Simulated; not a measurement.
# The hydrogen interstitial H_i (bond centre, by O) in HfO2 (P2_1/c) at charge +1

Wanted: the geometry of H_i (bond centre, by O) at charge +1 in HfO2 (P2_1/c), and the states that it brings. We take a cell of 24 host atoms with 1 H put in.

Method: plane-wave PAW DFT, PBEsol; relaxation and single points of a defect supercell at fixed charge in a uniform background.

## 1. The starting structure

The cell holds 25 atoms: 8 Hf, 16 O and 1 H. Its edges and angles: a = 7.389 Å, b = 6.692 Å, c = 7.265 Å, α = 63.8°, β = 65.4°, γ = 61.9°. It derives from HfO2 (space group P2_1/c). Nearest the centre at fractional (0.959, 0.197, 0.440): H25 at 0.00 Å, O14 at 1.07 Å, Hf5 at 1.07 Å, O9 at 2.16 Å, O11 at 2.19 Å, O18 at 2.28 Å, Hf8 at 2.65 Å, O19 at 2.71 Å. The cell carries charge +1.

Known beforehand: the electronic dielectric constant, principal values (4.69, 5.07, 5.10), and the static one, principal values (14.94, 18.84, 20.97), from a response run on this crystal (DFPT, PBEsol) at that run's own cell.

The cell's shortest repeat is 6.7 Å.

## 2. Geometry, PBEsol

Each atom starts 0.03 Å or so off its site in a random direction. Forces are taken at one point at (¼, ¼, ¼). The cell holds 1 electron fewer than the neutral one, with a uniform background that keeps it neutral on the whole.

Contents of qp1.relax/input.yaml:

```yaml
crystal:
  lattice:
    - [-0.87817715, 5.17753054, 5.19733711]
    - [4.21788499, 0.0, 5.19568874]
    - [5.09606214, 5.17753054, -0.00164837]
  atoms:
    - { symbol: Hf, position: [0.44402726, 0.2641598, 0.01299482] }
    - { symbol: Hf, position: [0.94402726, 0.7641598, 0.51299482] }
    - { symbol: Hf, position: [0.01299482, 0.77881812, 0.94402726] }
    - { symbol: Hf, position: [0.51299482, 0.27881812, 0.44402726] }
    - { symbol: Hf, position: [0.05597274, 0.2358402, 0.48700518] }
    - { symbol: Hf, position: [0.55597274, 0.7358402, 0.98700518] }
    - { symbol: Hf, position: [0.48700518, 0.72118188, 0.55597274] }
    - { symbol: Hf, position: [0.98700518, 0.22118188, 0.05597274] }
    - { symbol: O, position: [0.13734335, 0.84267849, 0.60445325] }
    - { symbol: O, position: [0.63734335, 0.34267849, 0.10445325] }
    - { symbol: O, position: [0.10445325, 0.41552491, 0.13734335] }
    - { symbol: O, position: [0.60445325, 0.91552491, 0.63734335] }
    - { symbol: O, position: [0.36265665, 0.65732151, 0.89554675] }
    - { symbol: O, position: [0.86265665, 0.15732151, 0.39554675] }
    - { symbol: O, position: [0.39554675, 0.08447509, 0.36265665] }
    - { symbol: O, position: [0.89554675, 0.58447509, 0.86265665] }
    - { symbol: O, position: [0.30347664, 0.03730579, 0.03398928] }
    - { symbol: O, position: [0.80347664, 0.53730579, 0.53398928] }
    - { symbol: O, position: [0.03398928, 0.12522829, 0.80347664] }
    - { symbol: O, position: [0.53398928, 0.62522829, 0.30347664] }
    - { symbol: O, position: [0.19652336, 0.46269421, 0.46601072] }
    - { symbol: O, position: [0.69652336, 0.96269421, 0.96601072] }
    - { symbol: O, position: [0.46601072, 0.37477171, 0.69652336] }
    - { symbol: O, position: [0.96601072, 0.87477171, 0.19652336] }
  supercell: [1, 1, 1]
  defects:
    - { interstitial: { symbol: H, position: [0.959264, 0.197493, 0.44044] } }
total_charge: 1
basis:
  ecutwfc: 420
  xc_grid: 2
hamiltonian:
  xc: pbesol
  pseudopotentials: { kind: paw, paw: { folder: soft_1 }, xc_functional: pbe }
kpoints:
  mp_grid: { grid: [1, 1, 1], shift: [0.25, 0.25, 0.25] }
scf:
  occupations: { method: fixed }
  max_iter: 100
output:
  forces: true
  charged_corrections:
    epsilon: [[5.04, 0.0, 0.14], [0.0, 5.07, 0.0], [0.14, 0.0, 4.75]]
    static_epsilon: [[20.65, 0.0, 1.35], [0.0, 18.84, 0.0], [1.35, 0.0, 15.26]]
relax:
  f_tol: 0.03
  max_steps: 80
  random_displacement: { amplitude: 0.03, seed: 8302 }
checkpoint:
  write: "../qp1.relax.run"
  compress: false
  write_wavefunctions: true
  write_every: 100000
```

Started as:

```sh
$ dft run input.yaml --threads 4 --pin off --max-ram 15073MiB --backend cpu --events-out ev --progress --plain --runs-dir out
```

Numbers of over 12 decimals in the logs are rounded to 6 here.

Log:

```text
[... repeated set-up lines and file paths are left out, and long positions are rounded to six places ...]
Engine: dft, aarch64-unknown-linux-gnu
Pseudopotentials: kind: paw
Pseudopotential: Hf, paw, valence charge 26, recommended cutoff 420 eV (normal), soft_1/Hf.paw
Pseudopotential: O, paw, valence charge 6, recommended cutoff 420 eV (normal), soft_1/O.paw
Pseudopotential: H, paw, valence charge 1, recommended cutoff 420 eV (normal), soft_1/H.paw
Functional definition: PBEsol
  exchange = pbesol_x
  correlation = pbesol_c
Crystal: 25 atoms, lattice volume = 274.249 Å³
Basis set: ecut = 420 eV, 5373 PW (Γ), exchange–correlation on 100×90×100 points (8 copies of the dense FFT grid, shifted against one another)
Bands: 183, of which v1, the nominal top of the filled ones, is band 152 counted from 1 (151 counted from 0)
Symmetry: 1 space group operations
k-points: 1
Non-local potential: Hf, projectors of the file, l = 0: 3, l = 1: 2, l = 2: 2, l = 3: 3
Non-local potential: O, projectors of the file, l = 0: 2, l = 1: 2, l = 2: 1
Non-local potential: H, projectors of the file, l = 0: 2, l = 1: 1
PAW form: soft (Blöchl's): semilocal exchange-correlation on the pseudo side does not see the compensation charge
PAW frozen core: Hf, regenerated for the run's functional, and the local potential with it (the file was generated under x = pbe(κ = 0.804, μ = 0.219515), c = pbe(β = 0.066725))
PAW frozen core: O, regenerated for the run's functional, and the local potential with it (the file was generated under x = pbe(κ = 0.804, μ = 0.219515), c = pbe(β = 0.066725))
PAW one-centre angular grid: Hf, 590 points (default); XC on 64 Gauss nodes
PAW one-centre angular grid: O, 110 points (default); XC on 64 Gauss nodes
PAW one-centre angular grid: H, 110 points (default); XC on 64 Gauss nodes
Initial density: superposition of atomic densities (chi_scale 0.1, normalization cell, long waves kept (reshape's long-wave potential 0.02 eV rms))
Initial wavefunctions: pseudopotential atomic-orbital guess
Functional: x = pbesol(κ = 0.804, μ = 0.123457), c = pbesol(β = 0.046)
SCF iter   1: F=—  HF=-133836.344181 eV  |F-HF|=—  |Δ(HF+E_count)|=         —  Δρ=1.20e-1  dr2=3.58e1  ethr=3.10e-3  ⟨swp⟩=4.0  Hψ=635  notcnv=0  defer=28
preconditioner: auto → Resta (q_TF=auto, 2.776 Å⁻¹)  ε∞=4.8  [insulator: Δε(μ)=2.226 eV  Ē_g=19.424 eV  n_scr=100 (ndim 8)  ℏωp=38.1 eV  f_vac=0.007  ε∞_Penn≈4.8]
SCF iter   2: F=—  HF=-133827.431012 eV  |F-HF|=—  |Δ(HF+E_count)|=    8.91e0  Δρ=5.06e-2  dr2=6.78e0  ethr=3.10e-3  ⟨swp⟩=3.0  Hψ=364  notcnv=0  defer=28
SCF iter   3: F=—  HF=-133825.108543 eV  |F-HF|=—  |Δ(HF+E_count)|=    2.32e0  Δρ=2.71e-2  dr2=2.20e0  ethr=2.23e-3  ⟨swp⟩=2.0  Hψ=279  notcnv=0  defer=29
SCF iter   4: F=—  HF=-133824.540917 eV  |F-HF|=—  |Δ(HF+E_count)|=   5.68e-1  Δρ=9.58e-3  dr2=1.95e-1  ethr=7.24e-4  ⟨swp⟩=3.0  Hψ=316  notcnv=0  defer=29
SCF iter   5: F=—  HF=-133824.617912 eV  |F-HF|=—  |Δ(HF+E_count)|=   7.70e-2  Δρ=4.58e-3  dr2=6.18e-2  ethr=6.42e-5  ⟨swp⟩=3.0  Hψ=463  notcnv=0  defer=29
SCF iter   6: F=—  HF=-133824.594221 eV  |F-HF|=—  |Δ(HF+E_count)|=   2.37e-2  Δρ=1.37e-3  dr2=5.65e-3  ethr=2.03e-5  ⟨swp⟩=3.0  Hψ=418  notcnv=0  defer=29
SCF iter   7: F=—  HF=-133824.595767 eV  |F-HF|=—  |Δ(HF+E_count)|=   1.55e-3  Δρ=7.49e-4  dr2=1.54e-3  ethr=1.86e-6  ⟨swp⟩=3.0  Hψ=442  notcnv=0  defer=29
SCF iter   8: F=—  HF=-133824.595949 eV  |F-HF|=—  |Δ(HF+E_count)|=   1.82e-4  Δρ=3.39e-4  dr2=3.51e-4  ethr=5.05e-7  ⟨swp⟩=2.0  Hψ=311  notcnv=0  defer=29
SCF iter   9: F=—  HF=-133824.596237 eV  |F-HF|=—  |Δ(HF+E_count)|=   2.88e-4  Δρ=1.08e-4  dr2=3.18e-5  ethr=1.15e-7  ⟨swp⟩=2.0  Hψ=278  notcnv=0  defer=29
SCF iter  10: F=-133824.596250 eV  HF=-133824.596258 eV  |F-HF|=8.39e-6  |Δ(HF+E_count)|=   2.17e-5  Δρ=7.50e-5  dr2=1.22e-5  ethr=7.40e-9  ⟨swp⟩=5.0  Hψ=748  notcnv=0
SCF 1 converged in 10 iterations: F = -133824.596250 eV  dr2 = 1.22e-5
  greatest PAW one-centre occupation: 0.999 electrons in one spin orbital (limit 2), on the Hf atom at site 4 (counted from 0), in its partial waves of l = 3
relax step   1: F+E_penalty+E_count = -133824.59624984 eV  Δ(F+E_penalty+E_count) = +0.000e0 eV  max|allowed force component| = 3.193e1 eV/Å  Δτ_max = 0.0000 Å  (10 SCF iters, dr2 threshold 2.25e-5 eV, accepted)
[... the SCF cycles and remarks between the steps are left out from here to the last step ...]
relax step   2: F+E_penalty+E_count = -133833.57935700 eV  Δ(F+E_penalty+E_count) = -8.983e0 eV  max|allowed force component| = 9.574e0 eV/Å  Δτ_max = 0.1973 Å  (7 SCF iters, dr2 threshold 1.00e-4 eV, accepted)
relax step   3: F+E_penalty+E_count = -133835.67895312 eV  Δ(F+E_penalty+E_count) = -2.100e0 eV  max|allowed force component| = 2.715e0 eV/Å  Δτ_max = 0.1670 Å  (7 SCF iters, dr2 threshold 1.00e-4 eV, accepted)
relax step   4: F+E_penalty+E_count = -133836.38050906 eV  Δ(F+E_penalty+E_count) = -7.016e-1 eV  max|allowed force component| = 1.432e0 eV/Å  Δτ_max = 0.2000 Å  (7 SCF iters, dr2 threshold 1.00e-4 eV, accepted)
relax step   5: F+E_penalty+E_count = -133836.80577539 eV  Δ(F+E_penalty+E_count) = -4.253e-1 eV  max|allowed force component| = 1.480e0 eV/Å  Δτ_max = 0.1955 Å  (6 SCF iters, dr2 threshold 1.00e-4 eV, accepted)
relax step   6: F+E_penalty+E_count = -133837.16152629 eV  Δ(F+E_penalty+E_count) = -3.558e-1 eV  max|allowed force component| = 1.633e0 eV/Å  Δτ_max = 0.1952 Å  (5 SCF iters, dr2 threshold 1.00e-4 eV, accepted)
relax step   7: F+E_penalty+E_count = -133837.52981144 eV  Δ(F+E_penalty+E_count) = -3.683e-1 eV  max|allowed force component| = 1.846e0 eV/Å  Δτ_max = 0.1952 Å  (6 SCF iters, dr2 threshold 1.00e-4 eV, accepted)
relax step   8: F+E_penalty+E_count = -133837.94880030 eV  Δ(F+E_penalty+E_count) = -4.190e-1 eV  max|allowed force component| = 1.382e0 eV/Å  Δτ_max = 0.2000 Å  (7 SCF iters, dr2 threshold 1.00e-4 eV, accepted)
relax step   9: F+E_penalty+E_count = -133838.16034121 eV  Δ(F+E_penalty+E_count) = -2.115e-1 eV  max|allowed force component| = 8.165e-1 eV/Å  Δτ_max = 0.1965 Å  (7 SCF iters, dr2 threshold 1.00e-4 eV, accepted)
relax step  10: F+E_penalty+E_count = -133838.24460927 eV  Δ(F+E_penalty+E_count) = -8.427e-2 eV  max|allowed force component| = 5.081e-1 eV/Å  Δτ_max = 0.2000 Å  (6 SCF iters, dr2 threshold 1.00e-4 eV, accepted)
relax step  11: F+E_penalty+E_count = -133838.33182586 eV  Δ(F+E_penalty+E_count) = -8.722e-2 eV  max|allowed force component| = 4.319e-1 eV/Å  Δτ_max = 0.1971 Å  (6 SCF iters, dr2 threshold 9.01e-5 eV, accepted)
[...]
relax step  20: F+E_penalty+E_count = -133839.00775030 eV  Δ(F+E_penalty+E_count) = -9.766e-2 eV  max|allowed force component| = 4.637e-1 eV/Å  Δτ_max = 0.1500 Å  (6 SCF iters, dr2 threshold 1.00e-4 eV, accepted)
relax step  21: F+E_penalty+E_count = -133839.06836984 eV  Δ(F+E_penalty+E_count) = -6.062e-2 eV  max|allowed force component| = 3.361e-1 eV/Å  Δτ_max = 0.2000 Å  (6 SCF iters, dr2 threshold 1.00e-4 eV, accepted)
relax step  22: F+E_penalty+E_count = -133839.05380804 eV  Δ(F+E_penalty+E_count) = +1.456e-2 eV  max|allowed force component| = 7.914e-1 eV/Å  Δτ_max = 0.1699 Å  (6 SCF iters, dr2 threshold 5.93e-5 eV, rejected (line search))
relax step  23: F+E_penalty+E_count = -133839.08838214 eV  Δ(F+E_penalty+E_count) = -2.001e-2 eV  max|allowed force component| = 2.099e-1 eV/Å  Δτ_max = 0.0850 Å  (9 SCF iters, accepted)
relax step  24: F+E_penalty+E_count = -133839.09921441 eV  Δ(F+E_penalty+E_count) = -1.083e-2 eV  max|allowed force component| = 2.848e-2 eV/Å  Δτ_max = 0.1000 Å  (5 SCF iters, dr2 threshold 1.72e-5 eV, accepted)
relax step  25: F+E_penalty+E_count = -133839.09921873 eV  Δ(F+E_penalty+E_count) = -4.328e-6 eV  max|allowed force component| = 2.908e-2 eV/Å  Δτ_max = 0.0000 Å  (5 SCF iters, accepted)
relax step  26: F+E_penalty+E_count = -133839.09929316 eV  Δ(F+E_penalty+E_count) = -7.443e-5 eV  max|allowed force component| = 1.379e-1 eV/Å  Δτ_max = 0.0344 Å  (7 SCF iters, accepted)
relax step  27: F+E_penalty+E_count = -133839.09985693 eV  Δ(F+E_penalty+E_count) = -5.638e-4 eV  max|allowed force component| = 2.526e-2 eV/Å  Δτ_max = 0.0120 Å  (3 SCF iters, dr2 threshold 1.90e-5 eV, accepted)
iter 1 solved again at ethr=3.26e-9 eV; its pass at ethr=3.10e-3 eV (dr2=9.92e-6 eV) is discarded
SCF iter   1: F=—  HF=-133839.099887 eV  |F-HF|=—  |Δ(HF+E_count)|=         —  Δρ=9.79e-5  dr2=9.92e-6  ethr=3.26e-9  ⟨swp⟩=1.0  Hψ=477  notcnv=0  defer=27
SCF iter   2: F=—  HF=-133839.099858 eV  |F-HF|=—  |Δ(HF+E_count)|=   2.88e-5  Δρ=5.65e-5  dr2=3.34e-6  ethr=3.26e-9  ⟨swp⟩=2.0  Hψ=274  notcnv=0  defer=27
SCF iter   3: F=—  HF=-133839.099859 eV  |F-HF|=—  |Δ(HF+E_count)|=   9.91e-7  Δρ=1.84e-5  dr2=7.35e-7  ethr=1.10e-9  ⟨swp⟩=2.0  Hψ=276  notcnv=0  defer=27
SCF iter   4: F=-133839.099859 eV  HF=-133839.099859 eV  |F-HF|=4.02e-9  |Δ(HF+E_count)|=   1.40e-7  Δρ=4.76e-6  dr2=5.54e-8  ethr=3.29e-11  ⟨swp⟩=4.0  Hψ=863  notcnv=0
SCF 28 converged in 4 iterations: F = -133839.099859 eV  dr2 = 5.54e-8
relax step  28: F+E_penalty+E_count = -133839.09985891 eV  Δ(F+E_penalty+E_count) = -1.975e-6 eV  max|allowed force component| = 2.552e-2 eV/Å  Δτ_max = 0.0000 Å  (4 SCF iters, accepted)
NSCF: frozen V_eff on 1 k-points
the band table was solved once a step of the walk had ended and its energy, with any forces and stress, was formed, with the checks that follow a solve (792 applications of the Hamiltonian). They found nothing against the state; [...]
SCF converged after 4 iterations
Free energy (F): -133839.099859 eV
Harris-Foulkes:  -133839.099859 eV  (|F-HF|=4.02e-9)
Internal energy: -133839.099859 eV  (E = F + TS)
E sigma→0 (E₀):  -133839.099859 eV
Fermi energy:    12.854885 eV
--- Per-component energies (eV) ---
  E_band       = -300.974804
  E_kinetic    = 5933.865334
  E_local      = -58740.889054  (includes V_loc(G=0)·N_el)
  E_nonlocal   = 1406.798764
  E_hartree    = 27900.677904
  E_xc         = -3244.836170
  E_vxc        = -3485.222521  (∫ρ·V_xc dr)
  E_paw        = -63140.364605  (= ΣΔE_a)
  E_vpaw       = -1216.891103  (= ΣTr[D̂ρ^β])
  E_aug_tail   = 0.012212  (compensation charges beyond the density's cutoff)
  E_ewald      = -43964.937300
  E_core_change = 10.573056  (= ΣΔE_core)
  E_smearing   = -0.000000  (= −TS)
  E_closure    = -0.000000  (closes the sum)
  E_deformation_potential = 22.518073  (in the stress; not in F)
  Σ components = -133839.099859   (vs F -133839.099859, Δ=0.00e0)
--- Forces (eV/Å), atoms counted from 1 ---
  atom   1  Hf     0.00684060     0.00990837     0.00109853
  atom   2  Hf     0.00694469    -0.00980386     0.00425778
  atom   3  Hf     0.01555886    -0.00333411     0.00079823
  atom   4  Hf    -0.01333596    -0.00026870    -0.01301339
  atom   5  Hf    -0.00786209     0.01771577    -0.00302419
  atom   6  Hf    -0.00099265    -0.00589450     0.00401896
  atom   7  Hf     0.02551752    -0.00497376     0.00715524
  atom   8  Hf    -0.00974065    -0.00167944    -0.00872402
  atom   9  O     -0.00119839     0.00854260     0.00414764
  atom  10  O      0.00158400    -0.00137011     0.00229578
  atom  11  O      0.00053478     0.00518532    -0.00815414
  atom  12  O      0.00091425    -0.00443197    -0.00366721
  atom  13  O     -0.00378962    -0.00200475     0.00093862
  atom  14  O      0.00218335    -0.00338570     0.01231147
  atom  15  O     -0.00063846     0.00085017    -0.00070943
  atom  16  O     -0.00240387    -0.00321279    -0.00202005
  atom  17  O     -0.00303802     0.00238281    -0.00026255
  atom  18  O     -0.00243228     0.00462554     0.00211276
  atom  19  O     -0.00124573    -0.00239214    -0.00286368
  atom  20  O      0.00757417    -0.02178499    -0.01050998
  atom  21  O     -0.00037857     0.00132431     0.00336374
  atom  22  O     -0.00002212    -0.00146135    -0.00244333
  atom  23  O     -0.00605925    -0.00759314     0.00104111
  atom  24  O     -0.00355899     0.00202923    -0.00083672
  atom  25  H     -0.01094561     0.02100550     0.01281899
  max |Σ_I F_I| component: 1.30e-4 eV/Å
--- Charged-cell corrections in eV (Makov–Payne, q = +1.000 e, ε = [[20.650, 0.000, 1.350], [0.000, 18.840, 0.000], [1.350, 0.000, 15.260]]) ---
  F (periodic)     = -133839.099859  (uncorrected; the corrections below are reported, never added to it)
  E_corr1          = +0.176242  (monopole, q²α_M/2ε̄L, of the cell on which ε is isotropic)
  F Makov-Payne    = -133838.923616  (F + E_corr1; no measured alignment; for a localised charge, not one spread in a band: unchecked)
  no potential alignment in this run, which stands beside a crystal: run the host's input off dft write-host-input, and read the two finished runs by dft place-levels (neither reads a slab, a wire or a sheet, whose cell leaves a vacuum)
--- Band table (eV) ---
  k-point 0: bands = ["-47.2836", "-47.2556", "-47.2164", "-47.1393", [... 175 left out ...] "21.2954", "21.4276", "21.5512", "21.7745"]
--- Relaxed structure (28 steps of the walk, 26 accepted, 0 SCFs on fresh bases) ---
  F+E_penalty+E_count = -133839.09985891 eV   max|allowed force component| = 2.552e-2 eV/Å
  atoms:
    - { symbol: Hf, position: [0.451783, 0.250327, 0.019526] }
    - { symbol: Hf, position: [0.956799, 0.748246, 0.512981] }
    - { symbol: Hf, position: [0.017560, 0.767223, 0.947201] }
    - { symbol: Hf, position: [0.520501, 0.254988, 0.454991] }
    - { symbol: Hf, position: [0.065402, 0.220887, 0.491212] }
    - { symbol: Hf, position: [0.564951, 0.727302, 0.980981] }
    - { symbol: Hf, position: [0.484002, 0.715525, 0.576839] }
    - { symbol: Hf, position: [0.997791, 0.205052, 0.057883] }
    - { symbol: O, position: [0.145871, 0.829172, 0.607249] }
    - { symbol: O, position: [0.638069, 0.337695, 0.113969] }
    - { symbol: O, position: [0.108440, 0.404437, 0.141960] }
    - { symbol: O, position: [0.609992, 0.899811, 0.646139] }
    - { symbol: O, position: [0.368418, 0.644189, 0.903880] }
    - { symbol: O, position: [0.868817, 0.144576, 0.402046] }
    - { symbol: O, position: [0.404429, 0.067594, 0.371027] }
    - { symbol: O, position: [0.902285, 0.570293, 0.866607] }
    - { symbol: O, position: [0.310368, 0.005129, 0.065260] }
    - { symbol: O, position: [0.807549, 0.515277, 0.548666] }
    - { symbol: O, position: [0.070357, 0.103644, 0.802320] }
    - { symbol: O, position: [0.589617, 0.602565, 0.303667] }
    - { symbol: O, position: [0.213242, 0.464894, 0.446608] }
    - { symbol: O, position: [0.706712, 0.964096, 0.949660] }
    - { symbol: O, position: [0.452924, 0.370190, 0.702833] }
    - { symbol: O, position: [0.947133, 0.872494, 0.202222] }
    - { symbol: H, position: [0.738491, 0.529799, 0.314385] }
```

Run time: 53 s. Hardware: 4 threads of Arm Neoverse V2, shared host; peak memory 0.71 GiB.

Relaxation path (22 of 28):

```csv
step,energy less that of the first step (eV),largest force component (eV/Å)
1,0.0000,31.9338
2,-8.9831,9.5745
4,-11.7843,1.4319
5,-12.2095,1.4802
6,-12.5653,1.6334
7,-12.9336,1.8456
9,-13.5641,0.8165
10,-13.6484,0.5081
11,-13.7356,0.4319
13,-13.8894,0.5352
14,-13.9252,0.4840
15,-13.9685,0.3525
16,-14.0322,0.7012
18,-14.1838,0.7231
19,-14.3138,0.5372
20,-14.4115,0.4637
22,-14.4576,0.7914
23,-14.4921,0.2099
24,-14.5030,0.0285
25,-14.5030,0.0291
27,-14.5036,0.0253
28,-14.5036,0.0255
```

Relaxation steps 17, 22 were tried and not accepted.

The atoms that moved most (Å, from the sites as typed, ahead of the random displacement, the mean shift of all atoms taken out):

```csv
atom,dx,dy,dz,length
H25,0.952,-1.790,0.579,2.108
O20,-0.145,0.295,0.171,0.371
O17,0.016,0.203,-0.131,0.243
O19,-0.130,0.188,0.077,0.241
O21,-0.106,-0.008,0.098,0.145
Hf4,-0.053,0.101,-0.085,0.142
O18,-0.023,0.103,-0.093,0.141
Hf7,0.084,0.098,-0.045,0.137
```

Final coordinates:

```xyz
25
Lattice="-0.8782 5.1775 5.1973 4.2179 0.0000 5.1957 5.0961 5.1775 -0.0016" Properties=species:S:1:pos:R:3 pbc="T T T"
Hf    0.7586    2.4402    3.6487
Hf    4.9300    7.6098    8.8596
Hf    8.0476    4.9951    4.0760
Hf    2.9371    5.0506    4.0293
Hf    3.3775    2.8819    1.4868
Hf    7.5707    8.0041    6.7135
Hf    5.5326    5.4925    6.2322
Hf    0.2836    5.4658    6.2511
O     6.4638    3.8993    5.0653
O     1.4448    3.8937    5.0706
O     2.3341    1.2965    2.6647
O     6.5524    6.5037    7.8444
O     6.9998    6.5874    5.2603
O     1.8957    6.5799    5.2660
O     1.8207    4.0149    2.4525
O     6.0293    9.1585    7.6511
O     0.0816    1.9448    1.6396
O     4.2602    7.0218    6.8734
O     4.4640    4.5183    0.9028
O     3.5713    4.6250    6.1947
O     4.0495    3.4164    3.5230
O     8.2854    8.5759    8.6806
O     4.7453    5.9840    4.2762
O     3.8789    5.9508    9.4554
H     3.1882    5.4513    6.5903
```

The largest force component ends at 0.0255 eV/Å, within the tolerance of 0.03 eV/Å. The energy fell by 14.50 eV, counted from the randomly displaced start.

Neighbours of H25 at the end:

```csv
atom,distance (Å)
O20,0.993
O18,1.922
O14,2.168
Hf7,2.372
O11,2.380
Hf4,2.604
Hf5,2.699
Hf6,2.723
```

Among the atoms that came to bonding distance: O20–H25 0.99 Å (from 3.27).

(Part 1 of 2 ends here.)

[Logs are printed without paths, hosts, clocks, repeated set-up lines and the standing remarks that a program may print on its own settings, such as how far it seeks lower states.]

[Hosts, paths, dates, database ids (printed as entryN), source tags and the programs' standing remarks are cut or masked in the printed files.]

[A defect's name tells the site on which it was built; relaxed atoms can leave that site.]

[For some hosts the program warned that the k-mesh of the response run may be too coarse for force constants and the static dielectric constant; such warnings are not shown here.]
